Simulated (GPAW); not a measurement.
## Bi2S2O (P4/nmm): changed settings of a GW run in GPAW

What do changed inputs do to GW on Bi2S2O (P4/nmm)?

Calculated with GPAW 26.7.0; LDA and many-body steps on it, plane waves.

Most raw output is cut from this account.

## 1. Starting point

The structure is tetragonal, space group P4/nmm (No. 129). Conventional cell: a = 3.954 Å, b = 3.954 Å, c = 14.051 Å, α = 90.00°, β = 90.00°, γ = 90.00°. Nearest to Bi lie 5 S at 2.52 to 2.82 Å. Nearest to Bi lie 4 O at 2.34 Å and 4 S at 3.12 Å. Nearest to S lie 4 Bi at 2.82 Å. Nearest to S lie 5 Bi at 2.52 to 3.12 Å. Nearest to O lie 4 Bi at 2.34 Å. Farther neighbours and most contacts between anions are not listed.

As a file:

```xyz
10
Lattice="3.9541 0.0000 0.0000 0.0000 3.9541 0.0000 0.0000 0.0000 14.0506" Properties=species:S:1:pos:R:3 pbc="T T T"
Bi    0.0000    1.9771   12.1748
Bi    1.9771    0.0000    1.8758
Bi    1.9771    0.0000    8.2771
Bi    0.0000    1.9771    5.7735
S     1.9771    0.0000   12.5656
S     0.0000    1.9771    1.4850
S     0.0000    1.9771    9.6596
S     1.9771    0.0000    4.3910
O     0.0000    0.0000    7.0253
O     1.9771    1.9771    7.0253
```

The cell and positions are those that the Materials Project relaxed with its own functionals (PBE, PBE+U or r2SCAN), kept fixed. Spin-orbit coupling is left out unless a step names it.

## 2. Base

This step: GPAW 26.7.0; G0W0 on LDA, plane waves, PAW.

Now the one-shot GW correction: screening in the RPA, then the self-energy of the levels asked for.

Contents of run.py:

```python
import json
import numpy as np
from gpaw.mpi import world
from gpaw.response.g0w0 import G0W0

gw = G0W0('full.gpw',
    filename='gw',
    kpts=[0, 3],
    bands=(46, 50),
    ecut=60,
    nbands=231,
    integrate_gamma='WS',
    ppa=True)
gw.calculate()
res = {mode: {k: v for k, v in r.items() if k != 'sigma_eskwn'}
       for mode, r in gw.all_results.items()}

if world.rank == 0:
    with open('result.json', 'w') as f:
        json.dump(res, f, default=lambda x: x.tolist())
```

Run with:

```sh
$ mpirun -n 8 gpaw python run.py
```

Run time: 1.7 min. Hardware: 8 MPI ranks of Arm Neoverse V1, shared host; peak memory 6.2 GiB.

Numbers from this step:

* G0W0 gap on the points computed: 1.069 eV
* least direct G0W0 gap on the computed points: 1.069 eV
* Z at the valence top: 0.7856
* Z at the conduction bottom: 0.7977
* starting gap on the mesh: 0.8826 eV
* k of the valence top: 0.5, 0, 0
* k of the conduction bottom: 0.5, 0, 0

The gap on the mesh goes from 0.88 eV to 1.07 eV, a correction of +0.19 eV.

## 3. Treatment of q = 0

Changes to run.py since step 2:

```diff
@@ -9,5 +9,5 @@
     bands=(46, 50),
-    ecut=60,
-    nbands=231,
-    integrate_gamma='WS',
+    ecut=80,
+    nbands=356,
+    integrate_gamma='reciprocal',
     ppa=True)
```

Run with:

```sh
$ mpirun -n 8 gpaw python run.py
```

Elapsed: 3.8 min, on 8 MPI ranks; peak memory 7.1 GiB; 27 min of CPU time.

Numbers from this step:

```yaml
g0w0_gap_on_the_points_computed: 1.153 eV
least_direct_g0w0_gap_on_the_computed_points: 1.153 eV
z_at_the_valence_top: 0.7867
z_at_the_conduction_bottom: 0.7994
starting_gap_on_the_mesh: 0.8826 eV
k_of_the_valence_top: 0.5, 0, 0
k_of_the_conduction_bottom: 0.5, 0, 0
```

Against G0W0 in GPAW (4×4×1 mesh, 231 bands, screening to 60 eV, Godby-Needs plasmon pole), the gap moves by +0.084 eV.

## 4. No empty band in the sums

Changes to run.py since step 3:

```diff
@@ -10,4 +10,4 @@
     ecut=80,
-    nbands=356,
-    integrate_gamma='reciprocal',
+    nbands=48,
+    integrate_gamma='WS',
     ppa=True)
```

Run with:

```sh
$ mpirun -n 8 gpaw python run.py
```

Run time: 52 s. Hardware: 8 MPI ranks; peak memory 4.5 GiB.

The run ended normally, though the input holds a fault or crude settings.

The fault put into this input: no empty band in the sums.

## 5. Side by side

Times are wall times on 8 MPI ranks of Arm Neoverse V1, shared host, good to a factor of about two.

| run | mesh | bands | screening cutoff (eV) | DFT gap (eV) | gap on the mesh (eV) | direct (eV) | time |
| --- | --- | --- | --- | --- | --- | --- | --- |
| base | 4×4×1 | 231 | 60 | 0.883 | 1.069 | 1.069 | 1.7 min |
| treatment of q = 0 | 4×4×1 | 356 | 80 | 0.883 | 1.153 | 1.153 | 3.8 min |

## 6. What came out

```json
{
 "base": "1.069 eV",
 "treatment of q = 0": "1.153 eV",
 "known limits": "not at the basis limit; no spin-orbit coupling; coarse k mesh"
}
```

**Reading.** Treatment of q = 0: +0.084 eV against base (keys changed: ecut_chi, nbands and integrate_gamma; the shift is their joint effect). Bands and cutoff are finite, so the gap is not at the basis limit. The miss can reach some tenths of an eV and take either sign; the mesh is an error of its own. These stock PAW sets were not made for GW. In the G0W0 runs levels were corrected at 2 k points alone, so a gap called «on the mesh» is the least over those, and an edge elsewhere would be missed. The 4×4×1 mesh is coarse for this cell, which bears on the long-range parts of exchange and screening. Where an edge is built on 6p states of lead, bismuth or thallium, scalar-relativistic gaps usually stand too wide, by a few tenths to over one eV. The many-body steps are scalar-relativistic: spin-orbit coupling is not in them.

[Paths, hosts, dates, memory and timing lines, banners, echoed tables and standing remarks are left out of the program output.]

[Logs are printed without paths, hosts, clocks, repeated set-up lines and the standing remarks that a program may print on its own settings, such as how far it seeks lower states.]

[Runs of the session that timed out or met a known fault of the program may be left out.]

[Hosts, paths, dates, database ids (printed as entryN), source tags and the programs' standing remarks are cut or masked in the printed files.]
